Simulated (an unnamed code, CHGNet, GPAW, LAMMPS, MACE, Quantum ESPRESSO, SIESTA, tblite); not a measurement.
# Which run comes nearest? Amorphous 29Ga2O3-71GeO2 (mol %) (86 atoms)

Density of this cell: 4.62 g/cm³. The cell holds 86 atoms: 14 Ga, 17 Ge and 55 O. Cell: a = 10.359 Å, b = 10.359 Å, c = 10.359 Å, α = 90.0°, β = 90.0°, γ = 90.0°. 86 atoms (14 Fe, 17 Ge, 55 O) placed at random at 4.41 g/cm³, melted at 5000 K for 10 ps at fixed volume with the Morse and Coulomb pair potential with partial charges (Pedone, Malavasi, Menziani, Cormack and Segre, J. Phys. Chem. B 110, 11780 (2006)). Quenched from 5000 K to 300 K at 100 K/ps and fixed volume, held 5 ps, then minimised at fixed cell. Then Fe was replaced by Ga and the cell scaled by 1.006 (the potential has no terms for the new elements, so the cell is a start for a DFT relaxation).

Geometry: as in the input.

The reference, a calculation:

| Item | Value |
| --- | --- |
| method | Kohn-Sham DFT, PBE, PAW, plane waves (unnamed code); cutoff 420 eV, Γ point, fermi-dirac smearing of 0.05 eV; PAW set soft_2 |
| r.m.s. force component | 0.8952 eV/Å |
| longest force | 2.886 eV/Å |
| pressure | -2.014 GPa |
| gap (highest filled to lowest empty level) | 0.6548 eV |
| SCF cycles | 10 |
| time | 24 s on 4 threads of Arm Neoverse V1, shared host |
| CPU time | 93 s |

Runs, in no order:
A. QE PBE, sssp-1.3.0-efficiency, 60/480 Ry: Kohn-Sham DFT, PBE, SSSP efficiency 1.3.0 pseudopotentials, plane waves
B. tblite GFN1-xTB: GFN1-xTB tight binding, diagonalisation
C. GPAW PBE, plane waves 550 eV: Kohn-Sham DFT, PBE, PAW, plane waves
D. CHGNet r2SCAN potential: machine-learned interatomic potential CHGNet r2SCAN, trained on r2SCAN plane-wave data
E. MACE MPA-0 medium potential: machine-learned interatomic potential MACE MPA-0 medium, trained on PBE(+U) plane-wave data

**Question.** Rank the runs by how far their forces lie from the reference's, least first.

A, E, C, D, B.

| run | Δ force, r.m.s. (meV/Å) | share of r.m.s. force (%) |
| --- | --- | --- |
| A. QE PBE, sssp-1.3.0-efficiency, 60/480 Ry | 25.9 | 2.89 |
| E. MACE MPA-0 medium potential | 86.7 | 9.68 |
| C. GPAW PBE, plane waves 550 eV | 192 | 21.5 |
| D. CHGNet r2SCAN potential | 317 | 35.4 |
| B. tblite GFN1-xTB | 554 | 61.9 |

Periodic xTB results under one method name differ between programs and library versions. Machine-learned potentials mimic data converged in k, so the reference's own k-point error enters their differences. The network of bonds at the start is that of the classical potential that made the cell, and needn't be the one that DFT or experiment would give. The electronic-structure runs sample only Γ, in a cell whose shortest periodic width is 10 Å.

[Hosts, paths, dates, database ids (printed as entryN), source tags and the programs' standing remarks are cut or masked in the printed files.]

[This study's Quantum ESPRESSO runs used version 7.5.]
